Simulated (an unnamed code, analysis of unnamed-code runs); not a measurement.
**A defect in a sheet: Te_Se in monolayer ZrSe3**

Question: what does Te_Se cost in monolayer ZrSe3, which spin state does it take, and where do its states lie against the vacuum level? Model: a cell of 48 host atoms with 1 Se taken out and 1 Te put in, with vacuum above and below.

Method: plane-wave PAW DFT, PBE; supercells relaxed in a periodic cell with vacuum, the primitive cell and the final single points with the Coulomb interaction cut along the normal, in the unnamed code.

## 1. The structure

The cell holds 48 atoms: 12 Zr, 35 Se and 1 Te. Cell: a = 11.340 Å, b = 10.969 Å, c = 39.000 Å, α = 90.0°, β = 90.0°, γ = 90.0°. It derives from ZrSe3 (ZrSe3 monolayer (from P2_1/m)), repeated 3×2×1. Vacuum lies along c. Nearest the centre at fractional (0.500, 0.500, 0.513): Te20 at 0.00 Å, Zr41 at 2.75 Å, Zr25 at 2.75 Å, Zr18 at 2.91 Å, Zr26 at 2.91 Å, Se43 at 3.49 Å, Se27 at 3.49 Å, Se35 at 3.49 Å.

As a file:

```xyz
48
Lattice="11.3398 0.0000 0.0000 0.0000 10.9693 0.0000 0.0000 0.0000 39.0000" Properties=species:S:1:pos:R:3
Zr    0.0000   -0.0025   18.0170
Zr    1.8900    2.7400   20.9830
Se    0.0000    2.7399   18.9853
Se    1.8900    5.4822   20.0147
Se    0.0000    3.9273   22.6122
Se    1.8900    4.2948   16.3878
Se    0.0000    1.5528   22.6124
Se    1.8900    1.1847   16.3876
Zr    0.0000    5.4821   18.0170
Zr    1.8900    8.2246   20.9830
Se    0.0000    8.2245   18.9853
Se    1.8900   10.9669   20.0147
Se    0.0000    9.4120   22.6122
Se    1.8900    9.7794   16.3878
Se    0.0000    7.0374   22.6124
Se    1.8900    6.6693   16.3876
Zr    3.7799   -0.0025   18.0170
Zr    5.6699    2.7400   20.9830
Se    3.7799    2.7399   18.9853
Te    5.6699    5.4822   20.0147
Se    3.7799    3.9273   22.6122
Se    5.6699    4.2948   16.3878
Se    3.7799    1.5528   22.6124
Se    5.6699    1.1847   16.3876
Zr    3.7799    5.4821   18.0170
Zr    5.6699    8.2246   20.9830
Se    3.7799    8.2245   18.9853
Se    5.6699   10.9669   20.0147
Se    3.7799    9.4120   22.6122
Se    5.6699    9.7794   16.3878
Se    3.7799    7.0374   22.6124
Se    5.6699    6.6693   16.3876
Zr    7.5599   -0.0025   18.0170
Zr    9.4499    2.7400   20.9830
Se    7.5599    2.7399   18.9853
Se    9.4499    5.4822   20.0147
Se    7.5599    3.9273   22.6122
Se    9.4499    4.2948   16.3878
Se    7.5599    1.5528   22.6124
Se    9.4499    1.1847   16.3876
Zr    7.5599    5.4821   18.0170
Zr    9.4499    8.2246   20.9830
Se    7.5599    8.2245   18.9853
Se    9.4499   10.9669   20.0147
Se    7.5599    9.4120   22.6122
Se    9.4499    9.7794   16.3878
Se    7.5599    7.0374   22.6124
Se    9.4499    6.6693   16.3876
```

The cell's shortest repeat is 11.0 Å.

## 2. The perfect sheet

One layer is cut from the bulk crystal and relaxed, atoms and in-plane cell, with the Coulomb interaction cut along the normal so that the layer doesn't feel its images.

The input, cell/input.yaml:

```yaml
crystal:
  lattice:
    - [3.7488, 0.0, 0.0]
    - [0.0, 5.4109, 0.0]
    - [0.0, 0.0, 30.198726]
  atoms:
    - { symbol: Zr, position: [0.0, 0.0, 0.4516295] }
    - { symbol: Zr, position: [0.5, 0.4991099, 0.5483705] }
    - { symbol: Se, position: [0.0, 0.4998244, 0.4832564] }
    - { symbol: Se, position: [0.5, 0.9992855, 0.5167436] }
    - { symbol: Se, position: [0.0, 0.7194839, 0.6010819] }
    - { symbol: Se, position: [0.5, 0.779626, 0.3989181] }
    - { symbol: Se, position: [0.0, 0.2863478, 0.6026322] }
    - { symbol: Se, position: [0.5, 0.2127621, 0.3973678] }
  periodic: [true, true, false]
basis:
  ecutwfc: 420
  xc_grid: 2
hamiltonian:
  xc: pbe
kpoints:
  mp_grid: { grid: [9, 6, 1] }
scf:
  occupations: { method: fermi_dirac, width: 0.02 }
  max_iter: 100
relax:
  f_tol: 0.005
  max_steps: 60
  cell: {}
output:
  forces: true
checkpoint:
  write: "../cell.run"
  compress: false
  write_wavefunctions: false
  write_every: 100000
```

Command:

```
> dft run input.yaml --threads 4 --pin off --max-ram 10362MiB --backend cpu --events-out ev --progress --plain --runs-dir out
```

Numbers of over 12 decimals in the logs are rounded to 6 here.

The program printed:

```text
[... repeated set-up lines and file paths are left out, and long positions are rounded to six places ...]
Warning: crystal.periodic: the lattice vector that does not repeat stood 0.000° off the slab's normal, 30.199 Å along it as the deck builds it. [...]
crystal.periodic: the lattice vector that does not repeat stood 0.000° off the slab's normal, 30.199 Å along it as the deck builds it. [...]
Engine: dft, aarch64-unknown-linux-gnu
Pseudopotentials: kind: paw
Pseudopotential: Zr, paw, valence charge 12, recommended cutoff 420 eV (normal), Zr.paw
Pseudopotential: Se, paw, valence charge 16, recommended cutoff 420 eV (normal), Se.paw
Functional definition: PBE
  parameter kappa = 0.804
  parameter beta = 0.066725
  exchange = pbe_x(kappa = kappa, mu = beta*pi^2/3)
  correlation = pbe_c(beta = beta)
Crystal: 8 atoms, lattice volume = 734.243 Å³
Basis set: ecut = 420 eV, 14307 PW (Γ), exchange–correlation on 54×80×486 points (8 copies of the dense FFT grid, shifted against one another)
Bands: 72, of which v1, the nominal top of the filled ones, is band 60 counted from 1 (59 counted from 0)
Symmetry: 4 space group operations
Space group: P21/m (ITA 11), of the structure as read, at distance tolerance 9.0e-5 Å
k-points: 20 of 54
Non-local potential: Zr, projectors of the file, l = 0: 3, l = 1: 2, l = 2: 2, l = 3: 2
Non-local potential: Se, projectors of the file, l = 0: 2, l = 1: 2, l = 2: 3, l = 3: 1
PAW form: soft (Blöchl's): semilocal exchange-correlation on the pseudo side does not see the compensation charge
PAW one-centre angular grid: Zr, 590 points (default); XC on 64 Gauss nodes
PAW one-centre angular grid: Se, 590 points (default); XC on 64 Gauss nodes
Initial density: superposition of atomic densities (neutral atoms: chi_scale 0, normalization atom), corrected by the library's trained network
Initial wavefunctions: pseudopotential atomic-orbital guess
Functional: x = pbe(κ = 0.804, μ = 0.219515), c = pbe(β = 0.066725)
SCF iter   1: F=—  HF=-41190.649073 eV  |F-HF|=—  |Δ(HF+E_count)|=         —  Δρ=1.95e-3  dr2=5.48e-2  ethr=1.77e-3  ⟨swp⟩=10.0  Hψ=6317  notcnv=0  defer=17
preconditioner: auto → Resta (q_TF=auto, 2.017 Å⁻¹)  ε∞=2.1  [insulator: Δε(μ)=0.622 eV  Ē_g=8.553 eV  σ=0.020 eV  W_gap=1.00  n_scr=86 (ndim 8)  ℏωp=9.1 eV  f_vac=0.731  D(μ)=0.00/eV (n_scr^D=0)  ε∞_Penn≈2.1  vacuum switching on, ρ_ref=5.3e-3 e/Å³]
SCF iter   2: F=—  HF=-41190.637306 eV  |F-HF|=—  |Δ(HF+E_count)|=   1.18e-2  Δρ=1.35e-3  dr2=3.88e-2  ethr=4.57e-5  ⟨swp⟩=4.2  Hψ=3797  notcnv=0  defer=88
SCF iter   3: F=—  HF=-41190.633349 eV  |F-HF|=—  |Δ(HF+E_count)|=   3.96e-3  Δρ=7.61e-4  dr2=2.48e-3  ethr=3.24e-5  ⟨swp⟩=3.0  Hψ=1986  notcnv=0  defer=88
[...]
relax step   9: F+E_penalty+E_count = -41190.69381961 eV  Δ(F+E_penalty+E_count) = -3.893e-6 eV  max|allowed force component| = 1.073e-3 eV/Å  Δτ_max = 0.0000 Å  P = +0.001 N/m  Ω = 750.433 Å³  fix = [c, alpha, beta]  reactions: c +0.000 N/m; alpha +0.000 N/m/rad  stress off target by 1.89e-3 N/m on what of the cell is left free  SCF on the basis re-selected at this cell (its energy is not comparable with the rows above)  (7 SCF iters)
basis re-selected at this cell: Δ(F+E_penalty+E_count) = -3.893e-6 eV, ΔP = -0.000 N/m vs the last step (what re-selecting the basis moved, of the pressure what is left beyond the Pulay correction that the steps carried, after the strain that the cell walked [...]
SCF converged after 7 iterations
Free energy (F): -41190.693820 eV
Harris-Foulkes:  -41190.693820 eV  (|F-HF|=1.72e-9)
Internal energy: -41190.693819 eV  (E = F + TS)
E sigma→0 (E₀):  -41190.693820 eV
Entropy (-TS):   -0.000000 eV (-0.000 meV/atom)
Fermi energy:    -5.068778 eV
--- Per-component energies (eV) ---
  E_band       = -4234.998597
  E_kinetic    = 1375.364632
  E_local      = -409102.730279  (includes V_loc(G=0)·N_el)
  E_nonlocal   = -3415.975355
  E_hartree    = 203363.802833
  E_xc         = -950.018263
  E_vxc        = -972.728756  (∫ρ·V_xc dr)
  E_paw        = -17375.197252  (= ΣΔE_a)
  E_vpaw       = 1153.467877  (= ΣTr[D̂ρ^β])
  E_aug_tail   = -0.003555  (compensation charges beyond the density's cutoff)
  E_ewald      = 184914.063420
  E_smearing   = -0.000000  (= −TS)
  E_closure    = 0.000000  (closes the sum)
  Σ components = -41190.693820   (vs F -41190.693820, Δ=0.00e0)
--- Forces (eV/Å), atoms counted from 1 ---
  atom   1  Zr     0.00000000     0.00024804     0.00107303
  atom   2  Zr     0.00000000    -0.00024804    -0.00107303
  atom   3  Se     0.00000000    -0.00009038     0.00038050
  atom   4  Se     0.00000000     0.00009038    -0.00038050
  atom   5  Se     0.00000000    -0.00059126     0.00026938
  atom   6  Se     0.00000000     0.00059126    -0.00026938
  atom   7  Se     0.00000000     0.00055169     0.00015514
  atom   8  Se     0.00000000    -0.00055169    -0.00015514
  max |Σ_I F_I| component: 5.42e-20 eV/Å
--- 2D stress c σ (N/m, compression-positive) ---
        0.001011      -0.000000       0.000000
       -0.000000       0.001890      -0.000000
        0.000000      -0.000000       0.000000
  P = ½ c Tr σ = 0.0015 N/m
--- Relaxed structure (7 steps of the walk, 6 accepted, 2 SCFs on fresh bases) ---
  F+E_penalty+E_count = -41190.69381961 eV   max|allowed force component| = 1.073e-3 eV/Å   (the final SCF, on the basis selected at the relaxed cell)
  cell:  # Å, volume = 750.4328 Å³
    - [3.779945, 0.0, 0.0]
    - [0.0, 5.484644, 0]
    - [0.0, 0, 36.197447]
  atoms:
    - { symbol: Zr, position: [0.0, -0.000459, 0.376170] }
    - { symbol: Zr, position: [0.5, 0.499569, 0.458107] }
    - { symbol: Se, position: [0.0, 0.499551, 0.402918] }
    - { symbol: Se, position: [0.5, 0.999559, 0.431359] }
    - { symbol: Se, position: [0.0, 0.716059, 0.503118] }
    - { symbol: Se, position: [0.5, 0.783051, 0.331160] }
    - { symbol: Se, position: [0.0, 0.283111, 0.503124] }
    - { symbol: Se, position: [0.5, 0.215999, 0.331154] }
```

Elapsed: 2.3 min, on 4 threads of Arm Neoverse V1, shared host; peak memory 1.9 GiB; 8.8 min of CPU time.

The in-plane vectors went from 3.749 and 5.411 Å, as in the bulk, to 3.780 and 5.485 Å; the layer is 6.22 Å thick between its outer atoms.

## 3. Does the sheet stay flat and symmetric?

The defect-free supercell is relaxed from atoms displaced by 0.08 Å at random. A buckling or a charge-density wave of the sheet itself would otherwise be counted to the defect.

The input, pristine.relax/input.yaml:

```yaml
crystal:
  lattice:
    - [11.3398341502, 0.0, 0.0]
    - [0.0, 10.9692877825, 0.0]
    - [0.0, 0.0, 18.0]
  atoms:
    - { symbol: Zr, position: [0.0, -0.0002296476, 0.4176137709] }
    - { symbol: Zr, position: [0.1666666667, 0.2497845976, 0.5823862291] }
    - { symbol: Se, position: [0.0, 0.2497753686, 0.4714029693] }
    - { symbol: Se, position: [0.1666666667, 0.4997795814, 0.5285970307] }
[... 38 atom lines left out ...]
    - { symbol: Se, position: [0.6666666667, 0.7497753686, 0.4714029693] }
    - { symbol: Se, position: [0.8333333333, 0.9997795814, 0.5285970307] }
    - { symbol: Se, position: [0.6666666667, 0.8580293393, 0.672901398] }
    - { symbol: Se, position: [0.8333333333, 0.8915256107, 0.327098602] }
    - { symbol: Se, position: [0.6666666667, 0.6415553836, 0.6729138277] }
    - { symbol: Se, position: [0.8333333333, 0.6079995664, 0.3270861723] }
basis:
  ecutwfc: 420
  xc_grid: 2
hamiltonian:
  xc: pbe
kpoints:
  mp_grid: { grid: [2, 2, 1] }
scf:
  occupations: { method: fermi_dirac, width: 0.01 }
  max_iter: 100
output:
  forces: true
relax:
  f_tol: 0.015
  max_steps: 100
  random_displacement: { amplitude: 0.08, seed: 5568 }
```

The program printed:

```text
[...]
Crystal: 48 atoms, lattice volume = 2239.018 Å³
Basis set: ecut = 420 eV, 43753 PW (Γ), exchange–correlation on 160×150×250 points (8 copies of the dense FFT grid, shifted against one another)
Bands: 432, of which v1, the nominal top of the filled ones, is band 360 counted from 1 (359 counted from 0)
Symmetry: 1 space group operations
k-points: 4
[...]
SCF iter   1: F=—  HF=-247142.805087 eV  |F-HF|=—  |Δ(HF+E_count)|=         —  Δρ=2.95e-3  dr2=4.70e-1  ethr=1.77e-3  ⟨swp⟩=6.2  Hψ=5783  notcnv=0  defer=169
[...]
SCF iter   8: F=-247142.791546 eV  HF=-247142.791546 eV  |F-HF|=6.81e-7  |Δ(HF+E_count)|=   4.97e-6  Δρ=6.75e-6  dr2=1.43e-6  ethr=7.81e-10  ⟨swp⟩=4.0  Hψ=5002  notcnv=0
SCF 1 converged in 8 iterations: F = -247142.791546 eV  dr2 = 1.43e-6
[...]
- { symbol: Se, position: [0.167092, 0.107763, 0.326907] }
    - { symbol: Zr, position: [0.000339, 0.499330, 0.417189] }
    - { symbol: Zr, position: [0.166984, 0.749312, 0.581823] }
    - { symbol: Se, position: [0.000286, 0.749356, 0.470877] }
    - { symbol: Se, position: [0.167010, 0.999218, 0.528076] }
[...]
- { symbol: Zr, position: [0.333664, -0.000617, 0.417146] }
    - { symbol: Zr, position: [0.500363, 0.249233, 0.581813] }
[...]
- { symbol: Zr, position: [0.333708, 0.499348, 0.417184] }
    - { symbol: Zr, position: [0.500341, 0.749268, 0.581831] }
[...]
- { symbol: Zr, position: [0.667022, -0.000661, 0.417178] }
    - { symbol: Zr, position: [0.833724, 0.249265, 0.581794] }
[...]
- { symbol: Zr, position: [0.667035, 0.499347, 0.417162] }
    - { symbol: Zr, position: [0.833674, 0.749242, 0.581867] }
[...]
- { symbol: Se, position: [0.667008, 0.857564, 0.672116] }
    - { symbol: Se, position: [0.833625, 0.891222, 0.326738] }
    - { symbol: Se, position: [0.666946, 0.641299, 0.672398] }
    - { symbol: Se, position: [0.833657, 0.607351, 0.326675] }
[key lines of the parts left out:]
SCF converged after 7 iterations
Free energy (F): -247144.045892 eV
Fermi energy:    2.523194 eV
```

Run time: 6.8 min. Hardware: 4 threads; peak memory 5.7 GiB.

A first try of the k-points missed the dense mesh's energy by 63 meV an atom, so the mesh was refined. At a 2×2×1 Γ-centred mesh the symmetric supercell lies within 3 meV an atom of the primitive cell's dense mesh.

It returns to the energy of the symmetric cell, so the symmetric sheet is kept as the host.

## 4. Band edges against the vacuum level

With the interaction cut along the normal, the potential far from the sheet is the zero of energy, so band edges and defect states of different cells share one scale, as long as a cell has no dipole along the normal.

The input, host/input.yaml:

```yaml
crystal:
  lattice:
    - [3.7799447167, 0.0, 0.0]
    - [0.0, 5.4846438913, 0.0]
    - [0.0, 0.0, 39.0]
  atoms:
    - { symbol: Zr, position: [0.0, -0.0004592952, 0.4619755866] }
    - { symbol: Zr, position: [0.5, 0.4995691952, 0.5380244134] }
    - { symbol: Se, position: [0.0, 0.4995507372, 0.4868013705] }
    - { symbol: Se, position: [0.5, 0.9995591628, 0.5131986295] }
    - { symbol: Se, position: [0.0, 0.7160586786, 0.5798006452] }
    - { symbol: Se, position: [0.5, 0.7830512214, 0.4201993548] }
    - { symbol: Se, position: [0.0, 0.2831107673, 0.579806382] }
    - { symbol: Se, position: [0.5, 0.2159991327, 0.420193618] }
  periodic: [true, true, false]
basis:
  ecutwfc: 420
  xc_grid: 2
hamiltonian:
  xc: pbe
kpoints:
  mp_grid: { grid: [6, 4, 1] }
  band_path: { path: [VBM, CBM], npoints: 1 }
scf:
  occupations: { method: fixed }
  max_iter: 100
output:
  forces: true
  eigenvalues: true
  write_potential: true
  volumetric_format: npy
```

The program printed:

```text
[...]
Crystal: 8 atoms, lattice volume = 808.534 Å³
Basis set: ecut = 420 eV, 15809 PW (Γ), exchange–correlation on 54×80×540 points (8 copies of the dense FFT grid, shifted against one another)
Bands: 72, of which v1, the nominal top of the filled ones, is band 60 counted from 1 (59 counted from 0)
Symmetry: 4 space group operations
[...]
k-points: 12 of 24
[...]
SCF iter   1: F=—  HF=-41190.682519 eV  |F-HF|=—  |Δ(HF+E_count)|=         —  Δρ=1.80e-3  dr2=4.41e-2  ethr=1.77e-3  ⟨swp⟩=6.0  Hψ=2999  notcnv=0  defer=118
[...]
SCF iter   8: F=-41190.674166 eV  HF=-41190.674166 eV  |F-HF|=9.43e-8  |Δ(HF+E_count)|=   2.92e-7  Δρ=1.37e-6  dr2=1.39e-8  ethr=8.33e-11  ⟨swp⟩=27.0  Hψ=8717  notcnv=0
SCF 1 converged in 8 iterations: F = -41190.674166 eV  dr2 = 1.39e-8
[...]
NSCF: frozen V_eff on 16 k-points
[...]
WARN: The input density's exchange-correlation potential varies sharply where the density is thin. Do not read a vacuum level from v_tot or v_xc, or from such a field of the output density. [...]
SCF converged after 8 iterations
Free energy (F): -41190.674166 eV
[...]
Internal energy: -41190.674166 eV  (E = F + TS)
E sigma→0 (E₀):  -41190.674166 eV
Fermi energy:    -5.309429 eV
[...]
--- Forces (eV/Å), atoms counted from 1 ---
  atom   1  Zr     0.00000000     0.00025087    -0.01266326
  atom   2  Zr    -0.00000000    -0.00025087     0.01266326
  atom   3  Se    -0.00000000    -0.00008650    -0.00126224
  atom   4  Se     0.00000000     0.00008650     0.00126224
  atom   5  Se     0.00000000    -0.03333948    -0.01442312
  atom   6  Se    -0.00000000     0.03333948     0.01442312
  atom   7  Se    -0.00000000     0.03330900    -0.01455820
  atom   8  Se     0.00000000    -0.03330900     0.01455820
  max |Σ_I F_I| component: 1.73e-18 eV/Å
--- Band table (eV; the first three rows and the last of 12) ---
[...]
[... further k-points left out ...]
  ° read free of the cell's end (the report's vacuum.weakly_bound_levels)
```

Run time: 58 s. Hardware: 4 threads; peak memory 1.9 GiB; 3.8 min of CPU time.

The column dr2 measures how far the density is from self-consistency, as an energy; F and HF (Harris–Foulkes) agree once it is small.

The band edges were searched for over the zone, on the density of this mesh. The valence top lies 5.31 eV and the conduction bottom 4.80 eV below the vacuum level: a gap of 0.51 eV.

(Part 1 of 2 ends here.)

[Logs are printed without paths, hosts, clocks, repeated set-up lines and the standing remarks that a program may print on its own settings, such as how far it seeks lower states.]

[Hosts, paths, dates, database ids (printed as entryN), source tags and the programs' standing remarks are cut or masked in the printed files.]

[Maps of the electrostatic potential energy from the unnamed code leave out the sawtooth potential of an applied field or a dipole correction, so their vacuum need not be flat.]
